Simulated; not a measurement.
## Selenium (P3_121, 3 atoms a cell): spin-orbit coupling beyond the local functionals

Wanted: gaps of Selenium (P3_121, 3 atoms a cell) with and without spin-orbit coupling, with cost.

Method: density functionals with and without spin-orbit coupling, plane waves, PAW.

**Experimental background.**

- Gap 1.68 eV: quasiparticle gap from dI/dV; STS; 78 K; film (ultrathin trigonal Se film on Te film) (“Selenium / Tellurium Two-Dimensional Structures: from Isovalent Se Dopants in Te to Atomically Thin Se Films”, 2023, arxiv:2307.02723).

- Gap 1.95 ± 0.04 eV: optical gap from Tauc plot, consistent with EQE derivative; UV-vis absorption; film (evaporated film annealed at 200 C for 2 min) (“Ultrathin high band gap solar cells with improved efficiencies from the world’s oldest photovoltaic material”, 2017, pmc:5613033).

This is a report of a sequence of runs, with most program output left out.

### 1. The structure

The structure is trigonal, space group P3_121 (No. 152). The conventional cell has a = 4.366 Å, b = 4.366 Å, c = 4.954 Å, α = 90.00°, β = 90.00°, γ = 120.00°. Nearest to Se lie 2 Se at 2.37 Å.

The cell and positions come from the Crystallography Open Database and are kept as given unless a step says otherwise.

### 2. HSE06, 6×6×2 mesh

This step: DFT, HSE06, plane waves, PAW; PAW set soft_1.

input.yaml

```yaml
crystal:
  lattice:
    - [4.3662, 0.0, 0.0]
    - [-2.1831, 3.781240118, 0.0]
    - [0.0, 0.0, 4.9536]
  atoms:
    - { symbol: Se, position: [0.2254, 0.0, 0.3333333333] }
    - { symbol: Se, position: [0.0, 0.2254, 0.6666666667] }
    - { symbol: Se, position: [0.7746, 0.7746, 0.0] }
kpoints:
  mp_grid: { grid: [6, 6, 2] }
  band_path:
    path:
      - [0.0, 0.0, 0.0]
      - [0.5, 0.0, 0.0]
      - [0.33333333, 0.33333333, 0.0]
      - [0.0, 0.0, 0.5]
      - [0.5, 0.0, 0.5]
      - [0.33333333, 0.33333333, 0.5]
      - [0.349999997, 0.299999997, 0.5]
    npoints: 1
hamiltonian:
  xc: hse06
  pseudopotentials: { kind: paw, paw: { folder: soft_1 } }
scf:
  occupations: { method: fixed }
  n_extra_bands: 5
output:
  eigenvalues: true
```

Run with:

```sh
$ dft run input.yaml --threads 3 --pin off --max-ram 92160MiB --backend cuda --events-out ev --progress --plain --runs-dir out --devices 1 --max-vram 13GiB
```

Run time: 25 s. Hardware: 1 × NVIDIA H100 80GB HBM3 (shared by 6 runs) with 3 threads of AMD EPYC 7R13 (Zen 3), shared host; peak memory 1.2 GiB.

This step gave:

```
gap                     : 1.788 eV
valence top at          : L
conduction bottom at    : H
least direct gap        : 2.017 eV
exact-exchange fraction : 0.25
```

The gap is indirect, with the least direct gap 0.23 eV higher.

### 3. HSE06+SOC, 6×6×2 mesh

Spin-orbit coupling can split or shift the edges; a non-collinear run measures by how much.

This step: DFT, HSE06 with spin-orbit coupling, plane waves, PAW; PAW set soft_1.

input.yaml, as its differences from that of step 2:

```diff
@@ -23,6 +23,9 @@
   xc: hse06
-  pseudopotentials: { kind: paw, paw: { folder: soft_1 } }
+  pseudopotentials: { kind: paw_fr, paw: { folder: soft_1 } }
 scf:
   occupations: { method: fixed }
-  n_extra_bands: 5
+  n_extra_bands: 10
+magnetization:
+  noncollinear: true
+  spin_orbit: true
 output:
```

Wall time 80 s (1 × NVIDIA H100 80GB HBM3 (shared by 6 runs) with 3 threads); peak memory 1.9 GiB; 2.5 min of CPU time.

This step gave:

| Quantity | Value |
| --- | --- |
| gap | 1.767 eV |
| valence top at | L |
| conduction bottom at | H |
| least direct gap | 1.926 eV |
| exact-exchange fraction | 0.25 |

The gap stands −0.02 eV against HSE06.

### 4. Together

Times are wall times on 1 × NVIDIA H100 80GB HBM3 (shared by 6 runs) with 3 threads of AMD EPYC 7R13 (Zen 3), shared host, good to a factor of about two.

```csv
level,gap (eV),with coupling (eV),change (eV),time,with coupling
HSE06,1.79,1.77,−0.02,25 s,80 s
```

### 5. Summary of results

- HSE06: 1.79 eV
- HSE06+SOC: 1.77 eV

Spin-orbit coupling changes the gap by −0.02 eV and the least direct gap by −0.09 eV. Against experiment, by HSE06+SOC: the gap of 1.77 eV lies +0.09 eV from the measured 1.68 eV (electronic, 78 K, 2023); the gap of 1.77 eV lies −0.18 eV from the measured 1.95 ± 0.04 eV (optical, 2017). An exciton line or allowed optical edge lies below the quasiparticle gap by the binding energy; a forbidden edge can push the onset above it. The lattice is static and excitons are left out.

[Paths, hosts, dates, memory and timing lines, banners, echoed tables and standing remarks are left out of the program output.]

[Logs are printed without paths, hosts, clocks, repeated set-up lines and the standing remarks that a program may print on its own settings, such as how far it seeks lower states.]

[Runs of the session that timed out or met a known fault of the program may be left out.]

[Cells called generated may have been cut or substituted from an entry of the Crystallography Open Database or the Materials Project.]

[Hosts, paths, dates, database ids (printed as entryN), source tags and the programs' standing remarks are cut or masked in the printed files.]
